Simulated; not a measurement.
## The (100) face of PbO2 (slab Pb5O12): surface electronic structure

Wanted: the bands by layer, the work function or ionisation potential, and valence spectra of the (100) face of PbO2 (slab Pb5O12). Spin–orbit coupling is left out of the bands unless a step names it.

Method: DFT, PBEsol, plane-wave PAW, default files, scalar-relativistic.

## Step 1: The structure

It takes space group Fm-3m (No. 225, cubic). Conventional cell: a = 5.404 Å, b = 5.404 Å, c = 5.404 Å, α = 90.00°, β = 90.00°, γ = 90.00°. Nearest to Pb lie 8 O at 2.34 Å. O has 4 Pb at 2.34 Å nearest. Farther neighbours and most contacts between anions are not listed.

## Step 2: The crystal that the slab is cut from

The crystal itself, as given and without relaxation, is the reference for what the surface changes.

File input.yaml:

```yaml
crystal:
  lattice:
    - [0.0, 2.701992, 2.701992]
    - [2.701992, 0.0, 2.701992]
    - [2.701992, 2.701992, 0.0]
  atoms:
    - { symbol: Pb, position: [0.0, 0.0, 0.0] }
    - { symbol: O, position: [0.75, 0.75, 0.75] }
    - { symbol: O, position: [0.25, 0.25, 0.25] }
kpoints:
  mp_grid: { grid: [8, 8, 8] }
scf:
  occupations: { method: fermi_dirac, width: 0.05 }
  n_extra_bands: 4
hamiltonian:
  xc: pbesol
  pseudopotentials: { kind: paw }
output:
  forces: true
  stress: true
```

Command:

```console
$ dft run input.yaml --threads 4 --pin off --max-ram 14336MiB --backend cpu --events-out ev --progress --plain --runs-dir out
```

Numbers of over 12 decimals in the logs are rounded to 6 here.

The program printed:

```text
scf.n_extra_bands = 4 over 13 filled bands (N_el = 26.0): the run solves 17 bands
Engine: dft, aarch64-unknown-linux-gnu
Pseudopotentials: kind: paw
Pseudopotential: Pb, paw, valence charge 14, recommended cutoff 420 eV (normal), Pb.paw
Pseudopotential: O, paw, valence charge 6, recommended cutoff 420 eV (normal), O.paw
Functional definition: PBEsol
  exchange = pbesol_x
  correlation = pbesol_c
Crystal: 3 atoms, lattice volume = 39.453 Å³
Basis set: ecut = 420 eV, 749 PW (Γ), exchange–correlation on 54×54×54 points (8 copies of the dense FFT grid, shifted against one another)
Bands: 17, of which v1, the nominal top of the filled ones, is band 13 counted from 1 (12 counted from 0)
Symmetry: 48 space group operations
Space group: Fm-3m (ITA 225), of the structure as read, at distance tolerance 3.4e-5 Å
k-points: 29 of 512
Non-local potential: Pb, projectors of the file, l = 0: 2, l = 1: 2, l = 2: 2, l = 3: 2
Non-local potential: O, projectors of the file, l = 0: 2, l = 1: 2, l = 2: 1
PAW form: soft (Blöchl's): semilocal exchange-correlation on the pseudo side does not see the compensation charge
PAW frozen core: Pb, regenerated for the run's functional, and the local potential with it (the file was generated under x = pbe(κ = 0.804, μ = 0.219515), c = pbe(β = 0.066725))
PAW frozen core: O, regenerated for the run's functional, and the local potential with it (the file was generated under x = pbe(κ = 0.804, μ = 0.219515), c = pbe(β = 0.066725))
PAW one-centre angular grid: Pb, 590 points (default); XC on 64 Gauss nodes
PAW one-centre angular grid: O, 110 points (default); XC on 64 Gauss nodes
Initial density: superposition of atomic densities (neutral atoms: chi_scale 0, normalization atom), corrected by the library's trained network
Initial wavefunctions: pseudopotential atomic-orbital guess
Functional: x = pbesol(κ = 0.804, μ = 0.123457), c = pbesol(β = 0.046)
SCF iter   1: F=—  HF=-12873.885448 eV  |F-HF|=—  |Δ(HF+E_count)|=         —  Δρ=1.60e-2  dr2=8.04e-2  ethr=1.77e-3  ⟨swp⟩=6.1  Hψ=2645  notcnv=0
preconditioner: auto → Kerker (q_TF=auto, 2.545 Å⁻¹)  [metal: Δε(μ)=0.057 eV  Ē_g=16.526 eV  σ=0.050 eV  W_gap=0.27  n_scr=14 (ndim 8)  ℏωp=30.1 eV  f_vac=0.058  D(μ)=0.73/eV (n_scr^D=0)]
SCF iter   2: F=—  HF=-12873.862452 eV  |F-HF|=—  |Δ(HF+E_count)|=   2.30e-2  Δρ=3.09e-3  dr2=3.35e-3  ethr=3.09e-4  ⟨swp⟩=2.5  Hψ=1035  notcnv=0
SCF iter   3: F=—  HF=-12873.861611 eV  |F-HF|=—  |Δ(HF+E_count)|=   8.40e-4  Δρ=1.54e-3  dr2=8.25e-4  ethr=1.29e-5  ⟨swp⟩=2.3  Hψ=748  notcnv=0
SCF iter   4: F=—  HF=-12873.861609 eV  |F-HF|=—  |Δ(HF+E_count)|=   2.36e-6  Δρ=4.97e-4  dr2=9.80e-5  ethr=3.17e-6  ⟨swp⟩=2.2  Hψ=711  notcnv=0
SCF iter   5: F=—  HF=-12873.861651 eV  |F-HF|=—  |Δ(HF+E_count)|=   4.24e-5  Δρ=1.36e-4  dr2=1.27e-5  ethr=3.77e-7  ⟨swp⟩=2.1  Hψ=601  notcnv=0
SCF iter   6: F=—  HF=-12873.861669 eV  |F-HF|=—  |Δ(HF+E_count)|=   1.82e-5  Δρ=4.99e-5  dr2=1.29e-6  ethr=4.90e-8  ⟨swp⟩=2.2  Hψ=714  notcnv=0
SCF iter   7: F=-12873.861673 eV  HF=-12873.861673 eV  |F-HF|=1.15e-7  |Δ(HF+E_count)|=   3.24e-6  Δρ=1.16e-5  dr2=3.85e-8  ethr=3.85e-10  ⟨swp⟩=3.9  Hψ=2221  notcnv=0
SCF 1 converged in 7 iterations: F = -12873.861673 eV  dr2 = 3.85e-8
  greatest PAW one-centre occupation: 0.985 electrons in one spin orbital (limit 2), on the Pb atom at site 0 (counted from 0), in its partial waves of l = 2
SCF converged after 7 iterations
Free energy (F): -12873.861673 eV
Harris-Foulkes:  -12873.861673 eV  (|F-HF|=1.15e-7)
Internal energy: -12873.854866 eV  (E = F + TS)
E sigma→0 (E₀):  -12873.858269 eV
Entropy (-TS):   -0.006807 eV (-2.269 meV/atom)
Fermi energy:    9.467123 eV
--- Per-component energies (eV) ---
  E_band       = -8.873312
  E_kinetic    = 636.839100
  E_local      = -1505.179066  (includes V_loc(G=0)·N_el)
  E_nonlocal   = 453.626627
  E_hartree    = 571.058403
  E_xc         = -359.618471
  E_vxc        = -313.869742  (∫ρ·V_xc dr)
  E_paw        = -10570.114784  (= ΣΔE_a)
  E_vpaw       = -422.407362  (= ΣTr[D̂ρ^β])
  E_aug_tail   = 0.004818  (compensation charges beyond the density's cutoff)
  E_ewald      = -2100.604185
  E_core_change = 0.132692  (= ΣΔE_core)
  E_smearing   = -0.006807  (= −TS)
  E_closure    = -0.000000  (closes the sum)
  Σ components = -12873.861673   (vs F -12873.861673, Δ=0.00e0)
--- Forces (eV/Å), atoms counted from 1 ---
  atom   1  Pb    -0.00000000     0.00000000     0.00000000
  atom   2  O      0.00000000     0.00000000    -0.00000000
  atom   3  O      0.00000000     0.00000000     0.00000000
  max |Σ_I F_I| component: 2.31e-17 eV/Å
--- Stress (GPa, compression-positive) ---
       -5.581966       0.000000       0.000000
       -0.000000      -5.581966      -0.000000
        0.000000       0.000000      -5.581966
  P = ⅓ Tr σ = -5.5820 GPa (-55.820 kbar)
```

The job ended after 0.98 s (4 threads of Arm Neoverse V2, shared host; peak memory 0.3 GiB; 1.8 s of CPU time).

This step gave:

```
free energy             : -12873.8617 eV
energy at zero smearing : -12873.8583 eV
smearing term TS        : 0.006807 eV
Fermi energy            : 9.467 eV
symmetry operations     : 48
pressure                : -5.582 GPa
```

At this lattice the functional leaves a pressure of -5.6 GPa, which narrows the bands against the functional's own equilibrium.

The run ends at a pressure of -5.58 GPa.

## Step 3: Relaxing the atoms

System of this step: Pb5O12. The cell holds 17 atoms: 12 O and 5 Pb. Its edges and angles: a = 3.821 Å, b = 5.404 Å, c = 27.510 Å, α = 90.0°, β = 90.0°, γ = 135.0°. It derives from PbO2. How the cell was made: not stoichiometric; both faces alike. Regions: L1, 2 atoms (2 O); L2, 1 atom (1 Pb); L3, 2 atoms (2 O); mid, 1 atom (1 Pb); rest, 11 atoms (3 Pb and 8 O). Vacuum lies along c.

Levels and vacuum steps follow bond lengths, so the atoms are relaxed first. 5 atoms are held to stand for the bulk.

File input.yaml:

```yaml
crystal:
  lattice:
    - [3.8211937318, 0.0, 0.0]
    - [-3.8211937318, 3.8211937318, 0.0]
    - [0.0, 0.0, 27.50996]
  atoms:
    - { symbol: O, position: [0.5, 0.5, 0.745546704] }
    - { symbol: O, position: [0.5, 1.0, 0.745546704] }
    - { symbol: Pb, position: [1.0, 0.5, 0.696437363] }
    - { symbol: O, position: [0.5, 1.0, 0.647328022] }
    - { symbol: O, position: [0.5, 0.5, 0.647328022] }
    - { symbol: Pb, position: [1.0, 1.0, 0.598218682] }
    - { symbol: O, position: [0.5, 0.5, 0.549109341] }
    - { symbol: O, position: [0.5, 1.0, 0.549109341] }
    - { symbol: Pb, position: [1.0, 0.5, 0.5] }
    - { symbol: O, position: [0.5, 1.0, 0.450890659] }
    - { symbol: O, position: [0.5, 0.5, 0.450890659] }
    - { symbol: Pb, position: [1.0, 1.0, 0.401781318] }
    - { symbol: O, position: [0.5, 0.5, 0.352671978] }
    - { symbol: O, position: [0.5, 1.0, 0.352671978] }
    - { symbol: Pb, position: [1.0, 0.5, 0.303562637] }
    - { symbol: O, position: [0.5, 1.0, 0.254453296] }
    - { symbol: O, position: [0.5, 0.5, 0.254453296] }
kpoints:
  mp_grid: { grid: [12, 12, 1] }
scf:
  occupations: { method: fermi_dirac, width: 0.05 }
  n_extra_bands: 14
hamiltonian:
  xc: pbesol
  pseudopotentials: { kind: paw }
output:
  forces: true
  write_potential: true
  volumetric_format: []
relax:
  f_tol: 0.03
  max_steps: 45
  constraints: [{ sites: [6, 7, 8, 9, 10] }]
```

The program printed:

```text
[...]
Crystal: 17 atoms, lattice volume = 401.687 Å³
Basis set: ecut = 420 eV, 7819 PW (Γ), exchange–correlation on 54×80×384 points (8 copies of the dense FFT grid, shifted against one another)
Bands: 85, of which v1, the nominal top of the filled ones, is band 71 counted from 1 (70 counted from 0)
Symmetry: 16 space group operations
[...]
k-points: 28 of 144
[...]
SCF iter   1: F=—  HF=-65479.038871 eV  |F-HF|=—  |Δ(HF+E_count)|=         —  Δρ=1.36e-2  dr2=1.40e0  ethr=1.77e-3  ⟨swp⟩=8.8  Hψ=11804  notcnv=0  defer=52
[...]
SCF iter   8: F=-65478.866377 eV  HF=-65478.866382 eV  |F-HF|=4.59e-6  |Δ(HF+E_count)|=   1.41e-5  Δρ=2.80e-5  dr2=7.30e-6  ethr=1.58e-8  ⟨swp⟩=14.0  Hψ=27091  notcnv=0
SCF 1 converged in 8 iterations: F = -65478.866377 eV  dr2 = 7.30e-6
[...]
relax step   1: F+E_penalty+E_count = -65478.86637713 eV  Δ(F+E_penalty+E_count) = +0.000e0 eV  max|allowed force component| = 1.138e0 eV/Å  Δτ_max = 0.0000 Å  (8 SCF iters, dr2 threshold 2.25e-5 eV, accepted)
[...]
SCF iter   1: F=—  HF=-65479.401460 eV  |F-HF|=—  |Δ(HF+E_count)|=         —  Δρ=2.72e-2  dr2=8.27e0  ethr=3.10e-3  ⟨swp⟩=5.3  Hψ=6851  notcnv=0  defer=97
[...]
SCF iter   8: F=-65479.171117 eV  HF=-65479.171112 eV  |F-HF|=4.99e-6  |Δ(HF+E_count)|=   5.40e-6  Δρ=5.35e-5  dr2=1.62e-5  ethr=5.70e-8  ⟨swp⟩=13.5  Hψ=26013  notcnv=0
SCF 2 converged in 8 iterations: F = -65479.171117 eV  dr2 = 1.62e-5
[...]
relax step   2: F+E_penalty+E_count = -65479.17111659 eV  Δ(F+E_penalty+E_count) = -3.047e-1 eV  max|allowed force component| = 7.624e-1 eV/Å  Δτ_max = 0.1942 Å  (8 SCF iters, dr2 threshold 8.09e-5 eV, accepted)
iter 1 solved again at ethr=1.53e-3 eV; its pass at ethr=3.10e-3 eV (dr2=2.17e0 eV) is discarded
[...]
SCF iter   8: F=-65479.243534 eV  HF=-65479.243535 eV  |F-HF|=3.39e-7  |Δ(HF+E_count)|=   8.48e-6  Δρ=2.37e-5  dr2=4.01e-6  ethr=2.56e-8  ⟨swp⟩=13.7  Hψ=26022  notcnv=0
SCF 3 converged in 8 iterations: F = -65479.243534 eV  dr2 = 4.01e-6
  Residual-converged pass: ⟨swp⟩=1.1  Hψ=2495  notcnv=0  max |occ|·‖R‖ = 7.0e-9 eV (tolerance 1.0e-8 eV)  dr2=4.01e-6  dr2_onsite=1.04e-7  max |Δocc| = 1.0e-10
relax step   3: F+E_penalty+E_count = -65479.24353424 eV  Δ(F+E_penalty+E_count) = -7.242e-2 eV  max|allowed force component| = 1.547e-1 eV/Å  Δτ_max = 0.0661 Å  (8 SCF iters, dr2 threshold 3.63e-5 eV, accepted)
[...]
relax step   4: F+E_penalty+E_count = -65479.24570186 eV  Δ(F+E_penalty+E_count) = -2.168e-3 eV  max|allowed force component| = 9.856e-2 eV/Å  Δτ_max = 0.0186 Å  (7 SCF iters, dr2 threshold 1.50e-6 eV, accepted)
SCF iter   1: F=—  HF=-65479.245916 eV  |F-HF|=—  |Δ(HF+E_count)|=         —  Δρ=4.80e-4  dr2=6.84e-4  ethr=1.10e-5  ⟨swp⟩=2.2  Hψ=5134  notcnv=0  defer=179
[...]
SCF iter   7: F=-65479.246402 eV  HF=-65479.246402 eV  |F-HF|=7.09e-9  |Δ(HF+E_count)|=   4.55e-7  Δρ=3.27e-6  dr2=8.13e-8  ethr=7.04e-11  ⟨swp⟩=10.5  Hψ=20735  notcnv=0
SCF 5 converged in 7 iterations: F = -65479.246402 eV  dr2 = 8.13e-8
relax step   5: F+E_penalty+E_count = -65479.24640249 eV  Δ(F+E_penalty+E_count) = -7.006e-4 eV  max|allowed force component| = 9.194e-3 eV/Å  Δτ_max = 0.0056 Å  (7 SCF iters, accepted)
NSCF: frozen V_eff on 28 k-points
the band table was solved once a step of the walk had ended and its energy, with any forces and stress, was formed, with the checks that follow a solve (13749 applications of the Hamiltonian). They found nothing against the state; the energy, forces and stress were not computed again (output.eigenvalues in the input reference)
WARN: The output density's exchange-correlation potential varies sharply where the density is thin. Do not read a vacuum level from v_tot or v_xc, or from such a field of the output density. On a cell that repeats whose density bears no net charge and no dipole along the vacuum's axis use v_es (v_loc + v_h of the components); under efield.dipole_correction with no amplitude use v_es + v_field, which holds any externa [...]
SCF converged after 7 iterations
Free energy (F): -65479.246402 eV
[...]
Internal energy: -65479.096938 eV  (E = F + TS)
E sigma→0 (E₀):  -65479.171670 eV
Entropy (-TS):   -0.149464 eV (-8.792 meV/atom)
Fermi energy:    0.645548 eV
[...]
--- Forces (eV/Å), atoms counted from 1 ---
  atom   1  O      0.00000000     0.00000000     0.00150680
  atom   2  O      0.00000000     0.00000000     0.00150680
  atom   3  Pb     0.00000000     0.00000000    -0.00032637
  atom   4  O     -0.00000000     0.00000000     0.00009136
  atom   5  O      0.00000000     0.00000000     0.00009136
  atom   6  Pb     0.00000000     0.00000000     0.00919407
  atom   7  O      0.00000000    -0.00000000    -0.33032132
  atom   8  O      0.00000000     0.00000000    -0.33032132
  atom   9  Pb     0.00000000     0.00000000     0.00000000
  atom  10  O      0.00000000     0.00000000     0.33032132
  atom  11  O      0.00000000     0.00000000     0.33032132
  atom  12  Pb     0.00000000     0.00000000    -0.00919407
  atom  13  O      0.00000000     0.00000000    -0.00009136
  atom  14  O     -0.00000000     0.00000000    -0.00009136
  atom  15  Pb     0.00000000     0.00000000     0.00032637
  atom  16  O      0.00000000     0.00000000    -0.00150680
  atom  17  O      0.00000000     0.00000000    -0.00150680
  max |Σ_I F_I| component: 4.38e-17 eV/Å
--- Band table (eV; the first three rows and the last of 28) ---
  k-point 0: bands = [... 67 lower, 0.4513, 0.7073, 0.7073, 0.7148, 0.7148, 0.7195, 0.7662, 1.1014, ... 10 higher]
  k-point 1: bands = [... 67 lower, 0.5740, 0.5843, 0.6711, 0.6726, 0.6786, 0.7073, 0.7611, 1.3432, ... 10 higher]
  k-point 2: bands = [... 67 lower, 0.2876, 0.3036, 0.5675, 0.5743, 0.6646, 0.7357, 1.1846, 1.8492, ... 10 higher]
  k-point 27: bands = [... 67 lower, 0.6389, 0.6389, 0.7007, 0.7083, 1.2998, 1.2998, 2.3820, 2.7715, ... 10 higher]
--- Relaxed structure (5 steps of the walk, 5 accepted, 0 SCFs on fresh bases) ---
  F+E_penalty+E_count = -65479.24640249 eV   max|allowed force component| = 9.194e-3 eV/Å
  atoms:
    - { symbol: O, position: [0.5, 0.5, 0.736719] }
    - { symbol: O, position: [0.5, 1.0, 0.736719] }
    - { symbol: Pb, position: [1.0, 0.5, 0.696332] }
    - { symbol: O, position: [0.5, 1.0, 0.643805] }
    - { symbol: O, position: [0.5, 0.5, 0.643805] }
    - { symbol: Pb, position: [1.0, 1.0, 0.597820] }
    - { symbol: O, position: [0.5, 0.5, 0.549109341] }
    - { symbol: O, position: [0.5, 1.0, 0.549109341] }
    - { symbol: Pb, position: [1.0, 0.5, 0.5] }
    - { symbol: O, position: [0.5, 1.0, 0.450891] }
    - { symbol: O, position: [0.5, 0.5, 0.450891] }
    - { symbol: Pb, position: [1.0, 1.0, 0.402180] }
    - { symbol: O, position: [0.5, 0.5, 0.356195] }
    - { symbol: O, position: [0.5, 1.0, 0.356195] }
    - { symbol: Pb, position: [1.0, 0.5, 0.303668] }
    - { symbol: O, position: [0.5, 1.0, 0.263281] }
    - { symbol: O, position: [0.5, 0.5, 0.263281] }
```

Elapsed: 67 s, on 4 threads; peak memory 1.5 GiB.

The steps of the relaxation:

```csv
step,energy less that of the first step (eV),largest force component (eV/Å)
1,0.0000,1.1376
2,-0.3047,0.7624
3,-0.3772,0.1547
4,-0.3793,0.0986
5,-0.3800,0.0092
```

The run keeps the 16 symmetry operations that it works with, so distortions that break them were not tested.

The atoms that moved most (Å):

```csv
atom,dx,dy,dz,length
O16,0.000,0.000,0.243,0.243
O17,0.000,0.000,0.243,0.243
O2,0.000,0.000,-0.243,0.243
O1,0.000,0.000,-0.243,0.243
O14,0.000,0.000,0.097,0.097
O13,0.000,0.000,0.097,0.097
O5,0.000,0.000,-0.097,0.097
O4,0.000,0.000,-0.097,0.097
```

This step gave:

```
free energy               : -65479.2464 eV
energy at zero smearing   : -65479.1717 eV
smearing term TS          : 0.1495 eV
Fermi energy              : 0.6455 eV
symmetry operations       : 16
work function, upper face : 8.696 eV
work function, lower face : 8.696 eV
```

The relaxation ends 22 meV an atom lower, with a largest force component of 0.0092 eV/Å on the free atoms.

(Continued in part 2 of 3.)

[Logs are printed without paths, hosts, clocks, repeated set-up lines and the standing remarks that a program may print on its own settings, such as how far it seeks lower states.]

[Hosts, paths, dates, database ids (printed as entryN), source tags and the programs' standing remarks are cut or masked in the printed files.]

[Maps of the electrostatic potential energy from the program leave out the sawtooth potential of an applied field or a dipole correction, so their vacuum need not be flat; work functions include it.]
